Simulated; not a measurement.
# Monolayer MoSeS: surface electronic structure, part 2 of 3

How far below the vacuum do the levels of monolayer MoSeS lie, and where along the normal do they sit?

DFT, LDA, plane-wave PAW, default files, scalar-relativistic (the session's first sound run).

So far, ionisation potential, upper face (eV): step 3 (relaxing the atoms) 6.15.

### 4. Bands by layer (continued)

The DOS has structure finer than the step of the table below, so its rows give means over 1 eV, whole bins alone (the curve runs from -16.2 to 6.12 eV). Peaks (eV: height): total -4.0: 5.64, -3.3: 5.34, -1.8: 4.70, 1.9: 5.24; Mo 4d -3.2: 1.80, -0.8: 2.01, 1.9: 3.53, 2.2: 2.74; S 3p -5.1: 1.43, -4.0: 1.88, -3.3: 1.95, -1.7: 1.28; Se 4p -5.1: 1.09, -4.0: 1.51, -3.3: 1.44, -1.8: 1.93; S 3s -12.2: 2.49.

* holds the states left over by the projection beside any projected weight of its own. Table of DOS by E, zero at the valence-band maximum; means over each step; 7 of 8 lines; values in states/eV/cell:

| E (eV) | total | Mo 4d | S 3p | Se 4p | S 3s | Se 4s | Mo 5s |
| --- | --- | --- | --- | --- | --- | --- | --- |
| -15 | 0.00953 | 2.3e-5 | 7.7e-5 | 6.9e-5 | 0.00109 | 0.00478 | 0.00346 |
| -14 | 0.536 | 0.00851 | 0.00537 | 0.0129 | 0.0635 | 0.293 | 0.148 |
| -13 | 1.93 | 0.137 | 0.0209 | 0.0380 | 0.524 | 1.06 | 0.119 |
| -12 | 1.53 | 0.231 | 0.0190 | 0.00651 | 0.968 | 0.271 | 0.0220 |
| -11 | 0 | 0 | 0 | 0 | 0 | 0 | 0 |
| -10 | 0 | 0 | 0 | 0 | 0 | 0 | 0 |
| -9 | 0 | 0 | 0 | 0 | 0 | 0 | 0 |
| -8 | 0 | 0 | 0 | 0 | 0 | 0 | 0 |
| -7 | 0 | 0 | 0 | 0 | 0 | 0 | 0 |
| -6 | 0.557 | 0.128 | 0.142 | 0.225 | 0.0105 | 0.00619 | 0.0373 |
| -5 | 2.44 | 0.774 | 0.759 | 0.754 | 0.0211 | 0.0281 | 0.0623 |
| -4 | 2.40 | 0.661 | 0.768 | 0.697 | 0.0785 | 0.0738 | 0.0812 |
| -3 | 2.83 | 1.06 | 1.02 | 0.660 | 0.0258 | 0.0134 | 0.0115 |
| -2 | 2.66 | 0.774 | 0.729 | 1.03 | 0.0345 | 0.0290 | 0.0108 |
| -1 | 2.48 | 1.06 | 0.628 | 0.689 | 0.0168 | 0.0162 | 0.0163 |
| 0 | 0.629 | 0.409 | 0.151 | 0.0471 | 0.00387 | 0.00361 | 0.00248 |
| 1 | 0.0893 | 0.0705 | 0.00557 | 0.00781 | 5.1e-6 | 7.6e-5 | 0.00392 |
| 2 | 3.54 | 2.26 | 0.433 | 0.635 | 0.0210 | 0.0328 | 0.0466 |
| 3 | 2.44 | 1.20 | 0.575 | 0.443 | 0.0501 | 0.0276 | 0.00776 |
| 4 | 1.89 | 0.854 | 0.426 | 0.446 | 0.0445 | 0.0327 | 0.00362 |
| 5 | 0.279 | 0.0297 | 0.0113 | 0.0130 | 0.00838 | 0.00620 | 0.0214 |

Sums over each group's atoms; a table of it gives point samples, which can step over narrow peaks. DOS of the group against E, zero at the valence-band maximum; values in states/eV:

| E (eV) | layer 2: Mo 4d | layer 1: S 3p | layer 3: Se 4p | layer 1: S 3s | layer 3: Se 4s | layer 2: Mo 5s |
| --- | --- | --- | --- | --- | --- | --- |
| -15 | 0 | 0 | 0 | 0 | 0 | 0 |
| -14 | 0.00741 | 0.00542 | 0.0128 | 0.0648 | 0.294 | 0.156 |
| -13 | 0.0886 | 0.0158 | 0.0390 | 0.458 | 0.947 | 0.122 |
| -12 | 0.237 | 0.0153 | 0.00244 | 1.04 | 0.0894 | 0.0120 |
| -11 | 0 | 0 | 0 | 0 | 0 | 0 |
| -10 | 0 | 0 | 0 | 0 | 0 | 0 |
| -9 | 0 | 0 | 0 | 0 | 0 | 0 |
| -8 | 0 | 0 | 0 | 0 | 0 | 0 |
| -7 | 0 | 0 | 0 | 0 | 0 | 0 |
| -6 | 0.0492 | 0.0695 | 0.120 | 0.00498 | 0.00280 | 0.0219 |
| -5 | 1.07 | 1.12 | 0.879 | 0.0230 | 0.0367 | 0.0575 |
| -4 | 1.17 | 1.45 | 1.22 | 0.170 | 0.140 | 0.169 |
| -3 | 1.06 | 1.02 | 0.654 | 0.0210 | 0.00808 | 0.00674 |
| -2 | 0.962 | 0.662 | 1.07 | 0.0463 | 0.0330 | 0.00425 |
| -1 | 0.889 | 0.550 | 0.604 | 0.0154 | 0.00982 | 0.0214 |
| 0 | 0.252 | 0.129 | 0.0179 | 0.00276 | 0.00368 | 5.9e-4 |
| 1 | 0.00504 | 3.1e-4 | 4.4e-4 | 0 | 0 | 3.7e-4 |
| 2 | 2.67 | 0.396 | 0.830 | 0.00668 | 0.0431 | 0.0421 |
| 3 | 1.24 | 0.574 | 0.495 | 0.0462 | 0.0243 | 0.00583 |
| 4 | 1.20 | 0.638 | 0.663 | 0.0479 | 0.0371 | 0.00612 |
| 5 | 0.00505 | 0.00285 | 0.00516 | 0.00814 | 0.00686 | 0.0270 |
| 6 | 0.0349 | 0.0424 | 0.0313 | 0.0238 | 0.0203 | 0.319 |

This run's widths, added to any smearing of the DOS itself: Gaussian 0.2 eV, Lorentzian 0.2 eV plus 0.05 an eV of depth. The intensity by binding energy, zero at the valence-band maximum; values in % of the maximum within 13 eV:

| binding energy (eV) | 100 eV | 250 eV | 1486.7 eV | 5414.7 eV |
| --- | --- | --- | --- | --- |
| -1 | 2.14 | 2.57 | 2.55 | 1.20 |
| 0 | 16.8 | 23.5 | 21.0 | 7.58 |
| 1 | 56.6 | 70.6 | 70.8 | 31.5 |
| 2 | 66.5 | 74.8 | 80.1 | 40.2 |
| 3 | 84.0 | 86.7 | 79.4 | 34.5 |
| 4 | 87.6 | 83.1 | 83.3 | 45.3 |
| 5 | 68.1 | 69.3 | 68.0 | 33.1 |
| 6 | 17.4 | 17.6 | 19.1 | 10.6 |
| 7 | 3.71 | 3.66 | 4.05 | 2.54 |
| 8 | 2.35 | 2.19 | 2.67 | 2.04 |
| 9 | 2.36 | 2.05 | 2.79 | 2.52 |
| 10 | 3.53 | 2.87 | 4.26 | 4.24 |
| 11 | 8.81 | 6.86 | 10.5 | 10.7 |
| 12 | 53.1 | 40.4 | 60.5 | 60.0 |
| 13 | 46.8 | 37.1 | 66.8 | 80.2 |
| 14 | 15.1 | 12.1 | 24.1 | 31.4 |
| 15 | 4.56 | 3.64 | 6.85 | 8.60 |
| 16 | 1.98 | 1.60 | 2.81 | 3.33 |

Maxima picked by a test of local sharpness, so broad peaks and shoulders can be missing; peaks within 0.45 eV of a curve's cut are left out. Valence peaks, by row:

| photon energy (eV) | binding energy (eV) | height (% of the maximum within 13 eV) | main shell | its share (%) |
| --- | --- | --- | --- | --- |
| 100 | 12.4 | 71.49 | S 3s | 76.23 |
| 100 | 5.105 | 70.3 | S 3p | 77.51 |
| 100 | 3.905 | 90.81 | S 3p | 74.88 |
| 100 | 3.205 | 100 | S 3p | 80.1 |
| 100 | 1.705 | 88.06 | S 3p | 74.44 |
| 100 | 0.7548 | 62.49 | S 3p | 71.58 |
| 250 | 12.4 | 55.36 | S 3s | 59.38 |
| 250 | 5.105 | 72.6 | Mo 4d | 47.95 |
| 250 | 3.905 | 86.24 | Mo 4d | 42.51 |
| 250 | 3.205 | 100 | Mo 4d | 48.11 |
| 250 | 1.755 | 92.84 | Mo 4d | 45.7 |
| 250 | 0.7048 | 91.32 | Mo 4d | 69.66 |
| 1487 | 12.5 | 89.89 | S 3s | 47.95 |
| 1487 | 5.155 | 71.73 | Mo 4d | 46.46 |
| 1487 | 3.905 | 86.42 | Mo 4d | 40.7 |
| 1487 | 3.205 | 92.76 | Mo 4d | 49.75 |
| 1487 | 1.755 | 100 | Se 4p | 41.62 |
| 1487 | 0.7048 | 84.58 | Mo 4d | 72.14 |
| 5415 | 12.6 | 100 | Se 4s | 60.85 |
| 5415 | 5.155 | 35.11 | Se 4p | 51.04 |
| 5415 | 3.905 | 46.94 | Se 4p | 43.23 |
| 5415 | 3.255 | 41.89 | Se 4p | 47.95 |
| 5415 | 1.755 | 51.79 | Se 4p | 60.21 |
| 5415 | 0.7548 | 31.54 | Mo 4d | 52.07 |

From the valence-band maximum. The planar mean, electrostatic potential by z:

| z (Å) | planar mean, electrostatic potential (eV) |
| --- | --- |
| 0.0 | 5.80 |
| 0.5 | 5.61 |
| 1.0 | 5.45 |
| 1.5 | 5.45 |
| 2.0 | 5.45 |
| 2.5 | 5.45 |
| 3.0 | 5.45 |
| 3.5 | 5.45 |
| 4.0 | 5.45 |
| 4.5 | 5.44 |
| 5.0 | 5.42 |
| 5.5 | 5.32 |
| 6.0 | 4.86 |
| 6.5 | 2.74 |
| 7.0 | -3.16 |
| 7.5 | -4.90 |
| 8.0 | -5.45 |
| 8.5 | -7.63 |
| 9.0 | -16.3 |
| 9.5 | -14.6 |
| 10.0 | -7.07 |
| 10.5 | -7.52 |
| 11.0 | -5.34 |
| 11.5 | 2.33 |
| 12.0 | 5.36 |
| 12.5 | 5.99 |
| 13.0 | 6.12 |
| 13.5 | 6.15 |
| 14.0 | 6.15 |
| 14.5 | 6.15 |
| 15.0 | 6.15 |
| 15.5 | 6.15 |
| 16.0 | 6.15 |
| 16.5 | 6.15 |
| 17.0 | 6.15 |
| 17.5 | 6.07 |
| 18.0 | 5.88 |

The intensity has structure finer than the step of the table below, so its rows give means over 1 eV, whole bins alone (the curve runs from -16.2 to 1.42 eV). Peaks (eV: height): S K-beta -3.2: 99.7, -1.7: 82.9; S K-beta, E along x -3.2: 111; S K-beta, E along y -3.2: 111; S K-beta, E along z -3.9: 105, -1.7: 113; S L2,3 -12.3: 99.7.

Shapes are the site's partial DOS without matrix elements, which overweights lines from ligand s bands. The intensity by emission energy less the core level's binding energy, zero at the valence-band maximum; means over each step; 7 of 11 lines; values in % of the unpolarised maximum:

| emission energy less the core level's binding energy (eV) | S K-beta | S K-beta, E along x | S K-beta, E along y | S K-beta, E along z | S L2,3 | Mo L-beta2 | Se K-beta valence |
| --- | --- | --- | --- | --- | --- | --- | --- |
| -15 | 0.681 | 0.582 | 0.582 | 0.878 | 3.84 | 4.44 | 3.02 |
| -14 | 1.21 | 0.955 | 0.955 | 1.72 | 12.6 | 7.80 | 4.09 |
| -13 | 2.18 | 1.86 | 1.86 | 2.80 | 53.1 | 13.6 | 5.05 |
| -12 | 2.20 | 1.95 | 1.95 | 2.70 | 70.3 | 14.9 | 5.40 |
| -11 | 1.44 | 1.38 | 1.38 | 1.57 | 11.0 | 10.0 | 5.93 |
| -10 | 1.58 | 1.59 | 1.59 | 1.55 | 3.25 | 7.88 | 7.38 |
| -9 | 2.18 | 2.26 | 2.26 | 2.04 | 1.59 | 8.58 | 10.2 |
| -8 | 3.54 | 3.72 | 3.72 | 3.17 | 0.976 | 11.9 | 15.8 |
| -7 | 7.49 | 8.09 | 8.09 | 6.27 | 0.740 | 20.4 | 27.6 |
| -6 | 28.1 | 31.1 | 31.1 | 22.1 | 1.64 | 42.0 | 50.9 |
| -5 | 65.0 | 71.9 | 71.9 | 51.1 | 2.68 | 69.2 | 75.7 |
| -4 | 82.7 | 79.4 | 79.4 | 89.2 | 7.56 | 87.2 | 89.8 |
| -3 | 90.1 | 99.4 | 99.4 | 71.6 | 3.24 | 99.0 | 96.0 |
| -2 | 75.7 | 67.7 | 67.7 | 91.8 | 3.55 | 98.4 | 98.8 |
| -1 | 64.6 | 49.0 | 49.0 | 95.8 | 2.14 | 97.0 | 79.6 |
| 0 | 26.2 | 16.9 | 16.9 | 44.7 | 0.678 | 65.2 | 44.3 |

Shapes are the site's partial DOS without matrix elements, which overweights lines from ligand s bands. Emission peaks, by row:

| line | energy (eV) | height (%) |
| --- | --- | --- |
| S K-beta | -5.005 | 69.52 |
| S K-beta | -3.205 | 100 |
| S K-beta | -1.705 | 82.95 |
| S K-beta, E along x | -5.005 | 77.77 |
| S K-beta, E along x | -3.155 | 110.6 |
| S K-beta, E along x | -1.705 | 67.76 |
| S K-beta, E along y | -5.005 | 77.77 |
| S K-beta, E along y | -3.155 | 110.6 |
| S K-beta, E along y | -1.705 | 67.76 |
| S K-beta, E along z | -5.105 | 53.5 |
| S K-beta, E along z | -3.855 | 104.9 |
| S K-beta, E along z | -1.655 | 113.4 |
| S L2,3 | -12.3 | 100 |
| S L2,3 | -3.955 | 11.7 |
| S L2,3 | -1.805 | 5.548 |
| Mo L-beta2 | -12.35 | 16.11 |
| Mo L-beta2 | -2.955 | 100 |
| Se K-beta valence | -2.005 | 100 |
| Se K-beta valence, E along x | -2.905 | 92.74 |
| Se K-beta valence, E along y | -2.905 | 92.74 |
| Se K-beta valence, E along z | -1.755 | 121.3 |
| Se L3-N1 | -12.8 | 100 |
| Se L3-N1 | -3.955 | 9.959 |
| Se L3-N1 | -1.755 | 5.609 |

The spectra weight each projected shell by its atomic cross section (Dirac–Hartree–Slater) and angular factor, for linear light with the analyser at 54.7° from the polarisation. Broadening, on top of any smearing of the DOS itself: a Gaussian of 0.2 eV and a Lorentzian of 0.2 eV plus 0.05 times the binding energy (full widths), Fermi edge at 300 K. Each atom is damped by exp[−depth/(λ cos θ)], θ = 0° from the normal, λ from the universal curve. Curves are cut 10 eV under the photon energy, above any shell that the free atom's threshold puts out of reach, or at the lower edge of the window: 16.2 eV at 100 eV, 16.2 eV at 250 eV, 16.2 eV at 1486.7 eV and 16.2 eV at 5414.7 eV. A star in tables and legends marks shells that hold the states left over by the projection (1.0 % of the filled ones), a stand-in for orbitals that the files don't project on. Dipole terms alone, which is rough above 3 keV; no background, satellites or final-state effects.

How the area divides among the shells (%):

| shell | 100 eV | 250 eV | 1486.7 eV | 5414.7 eV |
| --- | --- | --- | --- | --- |
| S 3s | 21.1 | 12.7 | 15.3 | 19.6 |
| S 3p | 56.4 | 27.6 | 9.7 | 3.9 |
| Mo 5s | 0.6 | 0.4 | 0.9 | 2.3 |
| Mo 4d | 8.7 | 43.6 | 36.7 | 14.9 |
| Se 4s | 6.7 | 6.1 | 14.9 | 34.7 |
| Se 4p | 6.5 | 9.6 | 22.2 | 24.5 |

Cross sections used, in Mb an electron:

| shell | 100 eV | 250 eV | 1486.7 eV | 5414.7 eV |
| --- | --- | --- | --- | --- |
| S 3s | 0.12 | 0.029 | 9.8e-4 | 4.3e-5 |
| S 3p | 0.13 | 0.026 | 2.5e-4 | 3.5e-6 |
| Mo 5s | 0.014 | 0.0041 | 2.2e-4 | 1.8e-5 |
| Mo 4d | 0.021 | 0.040 | 8.4e-4 | 1.1e-5 |
| Se 4s | 0.065 | 0.020 | 0.0011 | 8.1e-5 |
| Se 4p | 0.027 | 0.014 | 6.9e-4 | 2.4e-5 |

Regions along c: top from 10.3 to 14.7 Å, middle from 8.3 to 9.9 Å, bottom from 3.5 to 7.9 Å.

States with weight above 0.08 nearest the zero at K of the zone, within the window kept, -5.9 to 4.2 eV (levels that the program groups as degenerate share a row):

| E (eV) | weight, total | weight, top | weight, middle | weight, bottom |
| --- | --- | --- | --- | --- |
| -5.44 | 1.00 | 0.24 | 0.28 | 0.24 |
| -4.72 | 1.00 | 0.28 | 0.12 | 0.37 |
| -4.21 | 1.00 | 0.29 | 0.24 | 0.27 |
| -3.63 | 1.00 | 0.24 | 0.43 | 0.25 |
| -2.99 | 1.00 | 0.46 | 0.06 | 0.33 |
| -2.11 | 1.00 | 0.30 | 0.31 | 0.24 |
| -0.20 | 1.00 | 0.07 | 0.75 | 0.11 |
| 1.30 | 1.00 | 0.05 | 0.74 | 0.04 |
| 2.84 | 1.00 | 0.24 | 0.46 | 0.24 |
| 3.27 | 1.00 | 0.10 | 0.69 | 0.11 |

States with weight above 0.08 nearest the zero at Γ of the zone, within the window kept, -5.9 to 4.2 eV (levels that the program groups as degenerate share a row):

| E (eV) | weight, total | weight, top | weight, middle | weight, bottom |
| --- | --- | --- | --- | --- |
| -5.68 | 1.00 | 0.24 | 0.48 | 0.20 |
| -2.80 | 2.00 | 0.41 | 1.20 | 0.08 |
| -1.90 | 1.00 | 0.22 | 0.16 | 0.40 |
| -1.50 | 2.00 | 0.24 | 0.96 | 0.37 |
| 0.00 | 1.00 | 0.31 | 0.39 | 0.09 |
| 2.70 | 2.00 | 0.74 | 0.67 | 0.30 |
| 3.09 | 2.00 | 0.37 | 0.59 | 0.87 |

States with weight above 0.08 nearest the zero at M of the zone, within the window kept, -5.9 to 4.2 eV (levels that the program groups as degenerate share a row):

| E (eV) | weight, total | weight, top | weight, middle | weight, bottom |
| --- | --- | --- | --- | --- |
| -4.91 | 1.00 | 0.32 | 0.17 | 0.33 |
| -4.07 | 1.00 | 0.33 | 0.42 | 0.14 |
| -3.25 | 1.00 | 0.27 | 0.36 | 0.13 |
| -1.87 | 1.00 | 0.25 | 0.25 | 0.35 |
| -1.00 | 1.00 | 0.26 | 0.19 | 0.36 |
| -0.74 | 1.00 | 0.24 | 0.51 | 0.09 |
| 1.88 | 1.00 | 0.05 | 0.86 | 0.04 |
| 2.35 | 1.00 | 0.06 | 0.73 | 0.08 |
| 3.60 | 1.00 | 0.15 | 0.43 | 0.23 |
| 4.20 | 1.00 | 0.25 | 0.42 | 0.26 |

The largest force component on a free atom is 0.107 eV/Å. The relaxation held a dispersion term that this run leaves out, so the two needn't agree; the term doesn't enter the levels.

### 5. Core levels by total-energy differences

System of this step: MoSeS. The cell holds 12 atoms: 4 S, 4 Mo and 4 Se. Its edges and angles: a = 6.505 Å, b = 6.505 Å, c = 18.207 Å, α = 90.0°, β = 90.0°, γ = 120.0°. It derives from MoSeS. How the cell was made: sheets cut from a layered crystal; 1 sheet. Regions: L1, 4 atoms (4 S); L2, 4 atoms (4 Mo); L3, 4 atoms (4 Se). Vacuum lies along c.

One site of each element is chosen, so the run gives levels and no shifts between sites. Each chosen atom gets a core hole in a self-consistent pass of its own, in a cell repeated 2×2×1 to part the hole from its images.

Input file input.yaml:

```yaml
crystal:
  lattice:
    - [6.505022403, 6.0e-10, 0.0]
    - [-3.252511202, 5.6335146529, 0.0]
    - [0.0, 0.0, 18.2065315064]
  atoms:
    - { symbol: S, position: [0.1666666667, 0.3333333333, 0.586468387] }
    - { symbol: S, position: [0.1666666667, 0.8333333333, 0.586468387] }
    - { symbol: S, position: [0.6666666667, 0.3333333333, 0.586468387] }
    - { symbol: S, position: [0.6666666667, 0.8333333333, 0.586468387] }
    - { symbol: Mo, position: [0.0, 0.0, 0.504660496] }
    - { symbol: Mo, position: [0.0, 0.5, 0.504660496] }
    - { symbol: Mo, position: [0.5, 0.0, 0.504660496] }
    - { symbol: Mo, position: [0.5, 0.5, 0.504660496] }
    - { symbol: Se, position: [0.1666666667, 0.3333333333, 0.41358132] }
    - { symbol: Se, position: [0.1666666667, 0.8333333333, 0.41358132] }
    - { symbol: Se, position: [0.6666666667, 0.3333333333, 0.41358132] }
    - { symbol: Se, position: [0.6666666667, 0.8333333333, 0.41358132] }
kpoints:
  mp_grid: { grid: [6, 6, 1] }
scf:
  occupations: { method: fermi_dirac, width: 0.02 }
  n_extra_bands: 8
hamiltonian:
  xc: lda
  pseudopotentials: { kind: paw }
output:
  forces: true
  write_potential: true
  volumetric_format: []
  core_levels:
    shells: { Mo: "3d", Se: "3d", S: "2p" }
    counted_from: conduction_bottom
    add_spin: false
efield:
  axis: 3
  dipole_correction: true
```

Run with:

```bash
dft run input.yaml --threads 2 --pin off --max-ram 4096MiB --backend cpu --events-out ev --progress --plain --runs-dir out
```

Run time: 73 s. Hardware: 2 threads of Arm Neoverse V2, shared host; peak memory 1.1 GiB.

Numbers from this step:

```yaml
free_energy: -44392.1539 eV
fermi_energy: 0.6064 eV
symmetry_operations: 24
```

Levels are total-energy differences with one electron taken from the core. The electron stays in the lowest empty state, so these are excitation energies, not binding energies. The hole's nearest image is 6.5 Å away, and the holes carry no spin, so absolute levels are rough.

| atom | region | shell | level (eV) | shift (eV) | j lines (eV) | doubts |
| --- | --- | --- | --- | --- | --- | --- |
| S1 | layer 1 | 2p | 162.49 | - | 163.29 / 162.09 | - |
| Mo5 | layer 2 | 3d | 228.45 | - | 230.36 / 227.18 | - |
| Se9 | layer 3 | 3d | 55.06 | - | 55.57 / 54.72 | - |

Levels of p, d and f shells are means over their two j lines, weighted by degeneracy; the splitting comes from the atom's own solve. 

[end of part 2 of 3]

[Logs are printed without paths, hosts, clocks, repeated set-up lines and the standing remarks that a program may print on its own settings, such as how far it seeks lower states.]

[Hosts, paths, dates, database ids (printed as entryN), source tags and the programs' standing remarks are cut or masked in the printed files.]

[Maps of the electrostatic potential energy from the program leave out the sawtooth potential of an applied field or a dipole correction, so their vacuum need not be flat; work functions include it.]
